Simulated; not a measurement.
# MnB: parallel and opposed starts, part 2 of 2

Does MnB prefer parallel or opposed moments?

Plane-wave spin-polarised DFT; first run at PBEsol; each input names its own settings.

So far, largest site moment (μB): step 2 (run 1 (ferro ++++)) 1.82; step 3 (order 2, typed as antiferro +−+−) 1.82.

In doubt: warnings of the run leave room for a lower electronic state (step 5), so energies may not be the lowest and differences between runs may mislead.

**4. Run 3 (antiferro ++−−)**

Level of this step: PBEsol; plane-wave spin-polarised DFT, collinear, default PAW files, self-consistent single point.

Contents of input.yaml:

```yaml
crystal:
  lattice:
    - [5.563182, 0.0, 0.0]
    - [0.0, 2.97685, 0.0]
    - [0.0, 0.0, 4.147243]
  atoms:
    - { symbol: Mn, position: [0.17588, 0.25, 0.12083], spin: 3.5 }
    - { symbol: Mn, position: [0.32412, 0.75, 0.62083], spin: 3.5 }
    - { symbol: Mn, position: [0.67588, 0.25, 0.37917], spin: -3.5 }
    - { symbol: Mn, position: [0.82412, 0.75, 0.87917], spin: -3.5 }
    - { symbol: B, position: [0.0341, 0.25, 0.6128] }
    - { symbol: B, position: [0.4659, 0.75, 0.1128] }
    - { symbol: B, position: [0.5341, 0.25, 0.8872] }
    - { symbol: B, position: [0.9659, 0.75, 0.3872] }
magnetization:
  spin_polarized: true
kpoints:
  mp_grid: { grid: [6, 12, 8] }
hamiltonian:
  xc: pbesol
scf:
  occupations: { method: fermi_dirac, width: 0.1 }
checkpoint:
  write: ground.run
  compress: false
  write_wavefunctions: false
  write_every: 100000
```

Launch:

```
> dft run input.yaml --threads 4 --pin off --max-ram 8192MiB --backend cpu --events-out ev --progress --plain --runs-dir out
```

Numbers of over 12 decimals in the logs are rounded to 6 here.

Output:

```text
Engine: dft, aarch64-unknown-linux-gnu
Pseudopotentials: kind: paw
Pseudopotential: Mn, paw, valence charge 15, recommended cutoff 420 eV (normal), Mn.paw
Pseudopotential: B, paw, valence charge 3, recommended cutoff 420 eV (normal), B.paw
Functional definition: PBEsol
  exchange = pbesol_x
  correlation = pbesol_c
Crystal: 8 atoms, lattice volume = 68.681 Å³
Basis set: ecut = 420 eV, 1351 PW (Γ)
Bands: 52, of which v1, the nominal top of the filled ones, is band 36 counted from 1 (35 counted from 0)
Symmetry: 4 space group operations
[...]
SCF 2 converged in 8 iterations: F = -16089.909145 eV  dr2 = 6.58e-10
[...]
spin=Collinear: Kerker preconditioning applied to the charge; magnetization (m = ρ↑ − ρ↓) channel mixes plain (no charge-response kernel on spin).
[...]
this SCF's setup event announced max_iter 4: a cap that the engine derives, which gives way to 178 iterations because this look along open shells stands lower than the state that it set out from. From here on the SCF can send more iterations than it announced.
[...]
```

Elapsed: 6.5 min, on 4 threads of Arm Neoverse V1, shared host; peak memory 3.1 GiB.

The run was cut off at the time limit after its SCF loop had closed; no result of it is taken.

**5. Start 4: antiferro q=(1/2,0,1/2) +−+−−+−+**

Wavevectors q are in fractions of the reciprocal vectors of the first cell as typed.

The cell is doubled to 16 atoms to hold this order.

Contents of input.yaml:

```yaml
crystal:
  lattice:
    - [11.126364, 0.0, 0.0]
    - [0.0, 2.97685, 0.0]
    - [5.563182, 0.0, 4.147243]
  atoms:
    - { symbol: Mn, position: [0.027525, 0.25, 0.12083], spin: 3.5 }
    - { symbol: Mn, position: [0.527525, 0.25, 0.12083], spin: -3.5 }
    - { symbol: Mn, position: [0.851645, 0.75, 0.62083], spin: 3.5 }
    - { symbol: Mn, position: [0.351645, 0.75, 0.62083], spin: -3.5 }
    - { symbol: Mn, position: [0.148355, 0.25, 0.37917], spin: -3.5 }
    - { symbol: Mn, position: [0.648355, 0.25, 0.37917], spin: 3.5 }
    - { symbol: Mn, position: [0.972475, 0.75, 0.87917], spin: -3.5 }
    - { symbol: Mn, position: [0.472475, 0.75, 0.87917], spin: 3.5 }
    - { symbol: B, position: [0.71065, 0.25, 0.6128] }
    - { symbol: B, position: [0.21065, 0.25, 0.6128] }
    - { symbol: B, position: [0.17655, 0.75, 0.1128] }
    - { symbol: B, position: [0.67655, 0.75, 0.1128] }
    - { symbol: B, position: [0.82345, 0.25, 0.8872] }
    - { symbol: B, position: [0.32345, 0.25, 0.8872] }
    - { symbol: B, position: [0.28935, 0.75, 0.3872] }
    - { symbol: B, position: [0.78935, 0.75, 0.3872] }
magnetization:
  spin_polarized: true
kpoints:
  mp_grid: { grid: [5, 11, 8] }
hamiltonian:
  xc: pbesol
scf:
  occupations: { method: fermi_dirac, width: 0.1 }
checkpoint:
  write: ground.run
  compress: false
  write_wavefunctions: false
  write_every: 100000
```

Output:

```text
[...]
Crystal: 16 atoms, lattice volume = 137.363 Å³
Basis set: ecut = 420 eV, 2667 PW (Γ)
Bands: 104, of which v1, the nominal top of the filled ones, is band 72 counted from 1 (71 counted from 0)
Symmetry: 4 space group operations
[...]
k-points: 126 of 440
[...]
Starting moments: Σ|m| = 28 μB on 8 of 16 sites
[...]
Free energy (F): -32178.480068 eV
[...]
Internal energy: -32177.898666 eV  (E = F + TS)
E sigma→0 (E₀):  -32178.189367 eV
Entropy (-TS):   -0.581402 eV (-36.338 meV/atom)
Fermi energy:    17.061210 eV
[...]
[key lines of the parts left out:]
SCF converged after 15 iterations
Magnetization: 0.0017 μB (72.0009 up, 71.9991 down)
```

Run time: 4.4 min. Hardware: 4 threads; peak memory 3.6 GiB; 17 min of CPU time.

The run ends antiferromagnetic, with moments up to 1.31 μB, 83.6 meV an atom above the first run in free energy.

**6. Energies of the orders**

Lowest of the starts tried; no proof of the ground state; «order kept» is no where a typed moment turned over or fell under 0.15 μB. Ranking, by row:

| typed order | final state | order kept | energy over the lowest (meV an atom) | energy (meV a magnetic atom) | largest moment (μB) | net moment (μB a cell) | atoms |
| --- | --- | --- | --- | --- | --- | --- | --- |
| ferro ++++ | ferromagnetic | yes | 0 | 0 | 1.817 | 7.379 | 8 |
| antiferro +-+- | ferromagnetic | no | 0 | 0 | 1.817 | 7.379 | 8 |
| antiferro q=(1/2,0,1/2) +-+--+-+ | antiferromagnetic | yes | 83.64 | 167.3 | 1.31 | 0.002 | 16 |

**7. What came out**

| Quantity | Value |
| --- | --- |
| lowest state found | ferromagnetic (typed ferro ++++) |
| largest site moment in that state | 1.82 μB |
| net moment a cell in that state | 7.38 μB |
| next state | antiferromagnetic, 167 meV a magnetic atom higher |

Of the runs that finished, the ferromagnetic state from the start «ferro ++++» lies lowest, with moments up to 1.82 μB, 167 meV a magnetic atom below the next, an antiferromagnetic state. 1 of 3 starts lost or turned typed moments, so their energies belong to the state reached, not the one typed. Not in the ranking, since the run did not finish: «antiferro ++−−».

Caveats: The k meshes of the cells are not all equivalent, which blurs small differences. Only free energies at a smearing of 0.1 eV are compared; with states at the Fermi level the differences shift at zero width. Only 2 distinct end states were reached, which is no proof of the ground state: further patterns and wavevectors are not in the ranking. The cell is a database entry; whether it is the phase that this substance takes at low temperature was not checked, so the results belong to this structure alone.

[Logs and program files are shortened in this print: banners, set-up blocks, solver, clock and traceback lines can be left out without a mark of their own.]

[Logs are printed without paths, hosts, clocks, repeated set-up lines and the standing remarks that a program may print on its own settings, such as how far it seeks lower states.]

[Hosts, paths, dates, database ids (printed as entryN), source tags and the programs' standing remarks are cut or masked in the printed files.]

[Where a cell is said to come from a database of computed structures, the database is the Materials Project.]
